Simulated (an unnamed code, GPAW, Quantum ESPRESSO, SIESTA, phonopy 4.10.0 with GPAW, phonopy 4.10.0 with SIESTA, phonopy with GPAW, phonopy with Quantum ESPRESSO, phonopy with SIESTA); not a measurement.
# MgB2 (P6/mmm): phonons from several programs, part 3 of 3

Wanted: supercells of MgB2 (P6/mmm) of one size, with several sources of forces.

Quantum ESPRESSO 7.5; DFT PBE, plane waves, GBRV ultrasoft pseudopotentials (first level; the others are named where they enter).

So far, highest frequency (cm⁻¹): step 5 (force constants by phonopy, Quantum ESPRESSO PBE (own cell)) 793; step 8 (force constants by phonopy, GPAW PBE (own cell)) 797; step 11 (from forces to phonons, SIESTA PBE DZP) 863.

### Step 12. The two compared: Quantum ESPRESSO PBE GBRV ultrasoft 45 (own cell) and SIESTA PBE DZP

Modes are paired by rank here, not by symmetry.

Numbers from this step:

```yaml
root_mean_square_difference: 38.38 cm⁻¹
largest_difference: 87.75 cm⁻¹
root_mean_square_difference_on_the_path: 33.7 cm⁻¹
largest_difference_on_the_path: 87.8 cm⁻¹
```

The 12 of 33 modes that differ most. Frequencies side by side:

| q (reciprocal lattice) | mode | Quantum ESPRESSO PBE GBRV ultrasoft 45 (own cell) (cm⁻¹) | SIESTA PBE DZP (cm⁻¹) |
| --- | --- | --- | --- |
| 0 0 0 | 6 | 399.3 | 433.6 |
| 0 0 0 | 7 | 544.8 | 629.6 |
| 0 0 0 | 8 | 544.8 | 629.6 |
| -0.5 0 0 | 2 | 261.9 | 283.6 |
| -0.5 0 0 | 7 | 716.5 | 767 |
| -0.5 0 0 | 8 | 719.9 | 774.3 |
| -0.5 0 0 | 9 | 752.1 | 791.5 |
| 0 0 -0.5 | 7 | 524.4 | 612.1 |
| 0 0 -0.5 | 8 | 524.4 | 612.1 |
| -0.5 0 -0.5 | 7 | 732.5 | 776.1 |
| -0.5 0 -0.5 | 8 | 746.9 | 795.3 |
| -0.5 0 -0.5 | 9 | 753.1 | 808.7 |

Lines: Quantum ESPRESSO PBE GBRV ultrasoft 45 (own cell). The phonon branches at the labelled points (cm⁻¹):

| point | branch 1 | branch 2 | branch 3 | branch 4 | branch 5 | branch 6 | branch 7 | branch 8 | branch 9 |
| --- | --- | --- | --- | --- | --- | --- | --- | --- | --- |
| Γ | 0 | 0 | 0 | 333 | 333 | 399 | 545 | 545 | 688 |
| halfway | 185 | 208 | 277 | 384 | 392 | 512 | 612 | 638 | 680 |
| M | 253 | 262 | 332 | 424 | 459 | 492 | 716 | 720 | 752 |
| halfway | 263 | 270 | 323 | 427 | 480 | 531 | 708 | 731 | 744 |
| K | 264 | 302 | 302 | 448 | 448 | 624 | 699 | 699 | 761 |
| halfway | 206 | 229 | 289 | 391 | 432 | 538 | 590 | 665 | 700 |
| Γ | 0 | 0 | 0 | 333 | 333 | 399 | 545 | 545 | 688 |
| halfway | 119 | 119 | 205 | 304 | 304 | 398 | 535 | 535 | 661 |
| A | 225 | 225 | 228 | 228 | 309 | 383 | 524 | 524 | 633 |
| halfway | 242 | 267 | 275 | 364 | 426 | 526 | 589 | 637 | 677 |
| L | 257 | 270 | 308 | 461 | 484 | 520 | 732 | 747 | 753 |
| halfway | 269 | 271 | 304 | 486 | 514 | 534 | 722 | 735 | 773 |
| H | 268 | 293 | 293 | 498 | 498 | 624 | 709 | 709 | 793 |
| halfway | 250 | 273 | 274 | 422 | 436 | 550 | 576 | 674 | 699 |
| A | 225 | 225 | 228 | 228 | 309 | 383 | 524 | 524 | 633 |
| L | 257 | 270 | 308 | 461 | 484 | 520 | 732 | 747 | 753 |
| halfway | 255 | 266 | 317 | 457 | 460 | 506 | 724 | 734 | 753 |
| M | 253 | 262 | 332 | 424 | 459 | 492 | 716 | 720 | 752 |
| H | 268 | 293 | 293 | 498 | 498 | 624 | 709 | 709 | 793 |
| halfway | 266 | 297 | 297 | 474 | 474 | 624 | 704 | 704 | 777 |
| K | 264 | 302 | 302 | 448 | 448 | 624 | 699 | 699 | 761 |

The same for SIESTA PBE DZP:

| point | branch 1 | branch 2 | branch 3 | branch 4 | branch 5 | branch 6 | branch 7 | branch 8 | branch 9 |
| --- | --- | --- | --- | --- | --- | --- | --- | --- | --- |
| Γ | 0 | 0 | 0 | 347 | 347 | 434 | 630 | 630 | 684 |
| M | 262 | 284 | 350 | 432 | 450 | 491 | 767 | 774 | 792 |
| K | 289 | 316 | 316 | 451 | 451 | 618 | 736 | 736 | 831 |
| Γ | 0 | 0 | 0 | 347 | 347 | 434 | 630 | 630 | 684 |
| A | 234 | 234 | 241 | 241 | 328 | 385 | 612 | 612 | 624 |
| L | 268 | 291 | 314 | 456 | 497 | 511 | 776 | 795 | 809 |
| H | 291 | 302 | 302 | 500 | 500 | 621 | 747 | 747 | 863 |
| A | 234 | 234 | 241 | 241 | 328 | 385 | 612 | 612 | 624 |
| L | 268 | 291 | 314 | 456 | 497 | 511 | 776 | 795 | 809 |
| M | 262 | 284 | 350 | 432 | 450 | 491 | 767 | 774 | 792 |
| H | 291 | 302 | 302 | 500 | 500 | 621 | 747 | 747 | 863 |
| K | 289 | 316 | 316 | 451 | 451 | 618 | 736 | 736 | 831 |

The first set of phonon branches as a text plot (rows in cm⁻¹):

```
    845 |
    809 |                                    *
    773 |          **                   * *** **            *****
    737 |     *****  ***               *****  ***     ******
    701 |*   ********  **   **        ***   ***  *        *******
    665 | *****      ** ****  **      **       * **
    629 |  **       *  * *      ******       ** * ****      *****
    594 |  ***     * *  * *         ***     *    ***
    558 |**  *        *    ****    *  **       ***  *
    522 |   * *   *   ***      ****     ***** ***    ****
    486 |      ****  *   *           *  ********  *   ** ******
    450 |     ***  **   *             ****      ** *  ******   **
    414 |*** ******  *** * *****    **           ***      **
    378 |  ***          ***     ****  *           * **
    342 |***   ***        ****     * *             **     **
    306 |    **   *******     ** ** *  **********    *****  *****
    270 |   *  ********* *      ** ****************** ***********
    234 |  * **        **         *****          *****
    198 |   **          ***    * *
    162 |  *             * *    *
    126 | **              *   **
     90 | *                * **
     54 |**                  *
     18 |*                  *
         Γ      M   K       Γ     A      L   H        L    H    K
```

Differences on the mesh leave out the acoustic modes at Γ and count each listed wavevector once.

The largest difference on the solved modes is 87.8 cm⁻¹, 11 % of the first level's highest frequency, between 524 and 612 cm⁻¹ as paired by rank.

### Step 13. Displaced cells, GPAW PBE sz(dzp)

Atomic orbitals (sz(dzp)) on a grid make a smaller and less complete basis than plane waves.

This step: DFT PBE, scalar-relativistic, numerical atomic orbitals (sz(dzp)), GPAW PAW setups (GPAW 26.7.0).

The input, forces.py:

```python
import os
import numpy as np
from ase.io import read, write
from gpaw import GPAW, FermiDirac
from glob import glob
from ase.parallel import parprint, world

def calculator(label):
    return GPAW(mode='lcao', basis='sz(dzp)', h=0.14, xc='PBE', kpts={'size': (7, 7, 5), 'gamma': True},
                occupations=FermiDirac(0.1), convergence={'density': 1e-7}, maxiter=200, txt=label + '.txt')

forces = []
for name in sorted(glob('POSCAR-*')):
    atoms = read(name, format='vasp')
    atoms.calc = calculator(name.replace('POSCAR', 'disp'))
    forces.append(atoms.get_forces())
    parprint(name, 'energy', round(atoms.get_potential_energy(), 6), 'eV  largest force', round(float(abs(forces[-1]).max()), 5), 'eV/A', flush=True)
if world.rank == 0:
    np.save('forces.npy', np.array(forces))
```

The input, POSCAR:

```
Mg B 
 1.0000000000000000
     3.0737129757844994    0.0000000000000000    0.0000000000000000
    -1.5368564878922497    2.6619135209712401    0.0000000000000000
     0.0000000000000000    0.0000000000000000    3.5223973000000002
 Mg  B  
   1   2
Direct
  0.0000000000000000  0.0000000000000000  0.0000000000000000
  0.3333333333333333  0.6666666666666666  0.4999999999999999
  0.6666666666666666  0.3333333333333333  0.4999999999999999
```

The input, displace.py:

```python
import phonopy
from phonopy.interface.calculator import read_crystal_structure, write_supercells_with_displacements

cell, info = read_crystal_structure('POSCAR', interface_mode='vasp')
ph = phonopy.Phonopy(cell, supercell_matrix=[2, 2, 2], primitive_matrix='P')
ph.generate_displacements(distance=0.02)
write_supercells_with_displacements('vasp', ph.supercell, ph.supercells_with_displacements)
ph.save('phonopy_disp.yaml')
print(len(ph.supercells_with_displacements), 'displaced supercells of', len(ph.supercell), 'atoms')
```

On the command line:

```
python displace.py
mpirun -n 4 gpaw python forces.py
```

Log:

```text
POSCAR-001 energy -114.576517 eV  largest force 0.13338 eV/A
POSCAR-002 energy -114.575661 eV  largest force 0.23474 eV/A
```

Worked out from the results:

```
net force left over, by displaced cell : 0.00142, 0.00457 eV/Å
```

The largest force components lie between 0.13 and 0.23 eV/Å.

### Step 14. From forces to phonons, GPAW PBE sz(dzp)

The input, phonons.py:

```python
import numpy as np
import phonopy

ph = phonopy.load('phonopy_disp.yaml', produce_fc=False, is_nac=False)
f = np.load('forces.npy')
ph.forces = f - f.mean(axis=1, keepdims=True)
ph.produce_force_constants()
ph.symmetrize_force_constants()
ph.run_mesh([2, 2, 2], is_gamma_center=True)
for q, w, x in zip(ph.mesh.qpoints, ph.mesh.weights, ph.mesh.frequencies):
    print('q', np.round(q, 4), 'weight', w, 'THz', np.round(x, 3))
ph.run_mesh([15, 15, 15], is_gamma_center=True)
ph.run_thermal_properties(temperatures=[100, 300], cutoff_frequency=0.05)
for t, F, S, C in zip(*ph.thermal_properties.thermal_properties):
    print(f'T {t:.0f} K  F {F:.3f} kJ/mol  S {S:.3f} J/K/mol  Cv {C:.3f} J/K/mol')
```

On the command line:

```
python phonons.py
```

Log:

```text
q [0. 0. 0.] weight 1 THz [ 0.     0.     0.    10.418 10.418 13.486 18.641 18.641 20.422]
q [-0.5  0.   0. ] weight 3 THz [ 7.981  8.357 11.186 13.327 14.16  14.754 23.129 23.707 23.764]
q [ 0.   0.  -0.5] weight 1 THz [ 6.965  6.965  7.387  7.387  9.963 12.262 18.238 18.238 18.99 ]
q [-0.5  0.  -0.5] weight 3 THz [ 8.287  9.29  10.168 14.247 15.596 15.75  23.716 23.99  24.348]
T 100 K  F 26.779 kJ/mol  S 3.093 J/K/mol  Cv 9.328 J/K/mol
T 300 K  F 23.379 kJ/mol  S 32.726 J/K/mol  Cv 47.487 J/K/mol
```

Worked out from the results:

```
highest optical zone-centre mode (no LO-TO term)                   : 681.2 cm⁻¹
lowest optical zone-centre mode                                    : 347.5 cm⁻¹
lowest mode on the q mesh (acoustic ones at the zone centre apart) : 232.3 cm⁻¹
```

No LO-TO term; unit eigenvectors of the mass-weighted matrix. Modes at Γ, with each element's share of the kinetic energy:

| mode | frequency (cm⁻¹) | Mg % | B % |
| --- | --- | --- | --- |
| 1 | 0.0 | 53 | 47 |
| 2 | 0.0 | 53 | 47 |
| 3 | 0.0 | 53 | 47 |
| 4 | 347.5 | 47 | 53 |
| 5 | 347.5 | 47 | 53 |
| 6 | 449.9 | 47 | 53 |
| 7 | 621.8 | 0 | 100 |
| 8 | 621.8 | 0 | 100 |
| 9 | 681.2 | 0 | 100 |

Frequencies (cm⁻¹) at each irreducible wavevector; negative means imaginary. Frequencies by wavevector:

| q (fractions) | star | mode 1 | mode 2 | mode 3 | mode 4 | mode 5 | mode 6 | mode 7 | mode 8 | mode 9 |
| --- | --- | --- | --- | --- | --- | --- | --- | --- | --- | --- |
| 0 0 0 | 1 | 0 | 0 | 0 | 347.5 | 347.5 | 449.9 | 621.8 | 621.8 | 681.2 |
| -0.5 0 0 | 3 | 266.2 | 278.8 | 373.1 | 444.5 | 472.3 | 492.2 | 771.5 | 790.8 | 792.7 |
| 0 0 -0.5 | 1 | 232.3 | 232.3 | 246.4 | 246.4 | 332.3 | 409 | 608.4 | 608.4 | 633.4 |
| -0.5 0 -0.5 | 3 | 276.4 | 309.9 | 339.2 | 475.2 | 520.2 | 525.4 | 791.1 | 800.2 | 812.2 |

The highest mode goes from 793 cm⁻¹ in the first level to 867 cm⁻¹ in the same cell.

### Step 15. The two compared: Quantum ESPRESSO PBE GBRV ultrasoft 45 (own cell) and GPAW PBE sz(dzp)

Modes are paired by rank here, not by symmetry.

Worked out from the results:

| Property | Result |
| --- | --- |
| root-mean-square difference | 41.8 cm⁻¹ |
| largest difference | 84 cm⁻¹ |
| root-mean-square difference on the path | 39 cm⁻¹ |
| largest difference on the path | 84.1 cm⁻¹ |

The 12 of 33 modes that differ most. Frequencies side by side:

| q (reciprocal lattice) | mode | Quantum ESPRESSO PBE GBRV ultrasoft 45 (own cell) (cm⁻¹) | GPAW PBE sz(dzp) (cm⁻¹) |
| --- | --- | --- | --- |
| 0 0 0 | 6 | 399.3 | 449.9 |
| 0 0 0 | 7 | 544.8 | 621.8 |
| 0 0 0 | 8 | 544.8 | 621.8 |
| -0.5 0 0 | 3 | 332.1 | 373.1 |
| -0.5 0 0 | 7 | 716.5 | 771.5 |
| -0.5 0 0 | 8 | 719.9 | 790.8 |
| -0.5 0 0 | 9 | 752.1 | 792.7 |
| 0 0 -0.5 | 7 | 524.4 | 608.4 |
| 0 0 -0.5 | 8 | 524.4 | 608.4 |
| -0.5 0 -0.5 | 7 | 732.5 | 791.1 |
| -0.5 0 -0.5 | 8 | 746.9 | 800.2 |
| -0.5 0 -0.5 | 9 | 753.1 | 812.2 |

Lines: Quantum ESPRESSO PBE GBRV ultrasoft 45 (own cell). The phonon branches at the labelled points (cm⁻¹):

| point | branch 1 | branch 2 | branch 3 | branch 4 | branch 5 | branch 6 | branch 7 | branch 8 | branch 9 |
| --- | --- | --- | --- | --- | --- | --- | --- | --- | --- |
| Γ | 0 | 0 | 0 | 333 | 333 | 399 | 545 | 545 | 688 |
| halfway | 185 | 208 | 277 | 384 | 392 | 512 | 612 | 638 | 680 |
| M | 253 | 262 | 332 | 424 | 459 | 492 | 716 | 720 | 752 |
| halfway | 263 | 270 | 323 | 427 | 480 | 531 | 708 | 731 | 744 |
| K | 264 | 302 | 302 | 448 | 448 | 624 | 699 | 699 | 761 |
| halfway | 206 | 229 | 289 | 391 | 432 | 538 | 590 | 665 | 700 |
| Γ | 0 | 0 | 0 | 333 | 333 | 399 | 545 | 545 | 688 |
| halfway | 119 | 119 | 205 | 304 | 304 | 398 | 535 | 535 | 661 |
| A | 225 | 225 | 228 | 228 | 309 | 383 | 524 | 524 | 633 |
| halfway | 242 | 267 | 275 | 364 | 426 | 526 | 589 | 637 | 677 |
| L | 257 | 270 | 308 | 461 | 484 | 520 | 732 | 747 | 753 |
| halfway | 269 | 271 | 304 | 486 | 514 | 534 | 722 | 735 | 773 |
| H | 268 | 293 | 293 | 498 | 498 | 624 | 709 | 709 | 793 |
| halfway | 250 | 273 | 274 | 422 | 436 | 550 | 576 | 674 | 699 |
| A | 225 | 225 | 228 | 228 | 309 | 383 | 524 | 524 | 633 |
| L | 257 | 270 | 308 | 461 | 484 | 520 | 732 | 747 | 753 |
| halfway | 255 | 266 | 317 | 457 | 460 | 506 | 724 | 734 | 753 |
| M | 253 | 262 | 332 | 424 | 459 | 492 | 716 | 720 | 752 |
| H | 268 | 293 | 293 | 498 | 498 | 624 | 709 | 709 | 793 |
| halfway | 266 | 297 | 297 | 474 | 474 | 624 | 704 | 704 | 777 |
| K | 264 | 302 | 302 | 448 | 448 | 624 | 699 | 699 | 761 |

The same for GPAW PBE sz(dzp):

| point | branch 1 | branch 2 | branch 3 | branch 4 | branch 5 | branch 6 | branch 7 | branch 8 | branch 9 |
| --- | --- | --- | --- | --- | --- | --- | --- | --- | --- |
| Γ | 0 | 0 | 0 | 348 | 348 | 450 | 622 | 622 | 681 |
| M | 266 | 279 | 373 | 444 | 472 | 492 | 772 | 791 | 793 |
| K | 285 | 332 | 332 | 457 | 457 | 642 | 747 | 747 | 832 |
| Γ | 0 | 0 | 0 | 348 | 348 | 450 | 622 | 622 | 681 |
| A | 232 | 232 | 246 | 246 | 332 | 409 | 608 | 608 | 633 |
| L | 276 | 310 | 339 | 475 | 520 | 525 | 791 | 800 | 812 |
| H | 312 | 323 | 323 | 518 | 518 | 642 | 757 | 757 | 867 |
| A | 232 | 232 | 246 | 246 | 332 | 409 | 608 | 608 | 633 |
| L | 276 | 310 | 339 | 475 | 520 | 525 | 791 | 800 | 812 |
| M | 266 | 279 | 373 | 444 | 472 | 492 | 772 | 791 | 793 |
| H | 312 | 323 | 323 | 518 | 518 | 642 | 757 | 757 | 867 |
| K | 285 | 332 | 332 | 457 | 457 | 642 | 747 | 747 | 832 |

The first set of phonon branches as a text plot (rows in cm⁻¹):

```
    849 |
    812 |
    776 |           *                      *****            *****
    740 |     ****** ***               *****  ***     ******
    704 |    ********  **   *         ***   ***  *       ********
    668 |******      ** **** ***      **       * **
    632 |  **       *  * *      **** *       *  * ****      *****
    596 |  ***     * *  * *         ***     * *   **
    560 |**  *        *    ***     *  **       ***  *
    524 |   * *   *   ***     ******    ***** ***    ****
    487 |      ****  *   *              ********  *   ** *****
    451 |     ***  **                *****      ** *  ******  ***
    415 |*** ******  ***** *****    **           ***      **
    379 |  ***          ***     ****  *           * **
    343 |***   ***        ****     * *             **     **
    307 |    **   *******     ** ** *  **********    *****  *****
    271 |   *  ********* *      ** ****************** ***********
    235 |  * ***       **         ******         *****
    199 |   **          ***    * *
    162 |  *             * *    *
    126 | **              *   **
     90 | *                * **
     54 |**                  *
     18 |*                  *
         Γ      M   K       Γ     A      L   H        L    H    K
```

Differences on the mesh leave out the acoustic modes at Γ and count each listed wavevector once.

The largest difference on the solved modes is 84.0 cm⁻¹, 11 % of the first level's highest frequency, between 524 and 608 cm⁻¹ as paired by rank.

### Step 16. The ladder

Results are set side by side.

No LO-TO term in any row. Ladder, by row:

| level | volume (Å³/atom) | highest (cm⁻¹) | mean of the real modes (cm⁻¹) | deepest imaginary point, path included (cm⁻¹; 0: none) | zero-point energy (eV/cell) | supercell |
| --- | --- | --- | --- | --- | --- | --- |
| Quantum ESPRESSO PBE GBRV ultrasoft 45 (own cell) | 9.607 | 792.9 | 467.1 | 0 | 0.2606 | 2x2x2 |
| GPAW PBE 650 (own cell) | 9.607 | 796.8 | 468.2 | 0 | 0.2612 | 2x2x2 |
| SIESTA PBE DZP | 9.607 | 863.3 | 488.9 | 0 | 0.2728 | 2x2x2 |
| GPAW PBE sz(dzp) | 9.607 | 866.6 | 498.8 | 0 | 0.2783 | 2x2x2 |

The highest mode spans 792.9 to 866.6 cm⁻¹ over the rows.

### Step 17. Summary of results

```
space group after relaxation                                                     : P6/mmm
highest optical zone-centre mode (no LO-TO term) (first level)                   : 688.1 cm⁻¹
lowest mode on the q mesh (acoustic ones at the zone centre apart) (first level) : 225.1 cm⁻¹
highest frequency, Quantum ESPRESSO PBE GBRV ultrasoft 45 (own cell)             : 792.9 cm⁻¹
highest frequency, GPAW PBE 650 (own cell)                                       : 796.8 cm⁻¹
highest frequency, SIESTA PBE DZP                                                : 863.3 cm⁻¹
highest frequency, GPAW PBE sz(dzp)                                              : 866.6 cm⁻¹
```

What this shows: In the first level's cell, SIESTA PBE DZP misses Quantum ESPRESSO PBE GBRV ultrasoft 45 by 4.8 %, and GPAW PBE sz(dzp), the farthest, misses it by 5.3 % of its highest frequency (root mean square). Each in its own relaxed cell, GPAW PBE 650 misses Quantum ESPRESSO PBE GBRV ultrasoft 45 by 0.49 % of its highest frequency (root mean square). With Quantum ESPRESSO PBE, MgB2 is stable on the wavevectors solved, and its spectrum reaches 793 cm⁻¹. Of the further levels SIESTA PBE DZP and GPAW PBE sz(dzp) stand closest, 1.6 % apart by the same measure, nearer to each other than either is to the first. Where modes are paired by rank, a crossing of modes can hide larger changes than these shares show. These are harmonic frequencies at zero temperature: anharmonic shifts and linewidths and thermal expansion are left out. In a metal the frequencies hang on the k mesh and the smearing, most of all near Kohn anomalies. The q mesh stands for a supercell only 6.1 Å across, so branches between the solved wavevectors are rough. The electrons are smeared by 0.1 eV in the forces, which acts like an electron temperature; in a metal or semimetal, modes can move by several per cent with it and with the k mesh.

[Host names and launcher messages were left out of these logs when they were recorded.]

[Logs are printed without paths, hosts, clocks, repeated set-up lines and the standing remarks that a program may print on its own settings, such as how far it seeks lower states.]

[Hosts, paths, dates, database ids (printed as entryN), source tags and the programs' standing remarks are cut or masked in the printed files.]
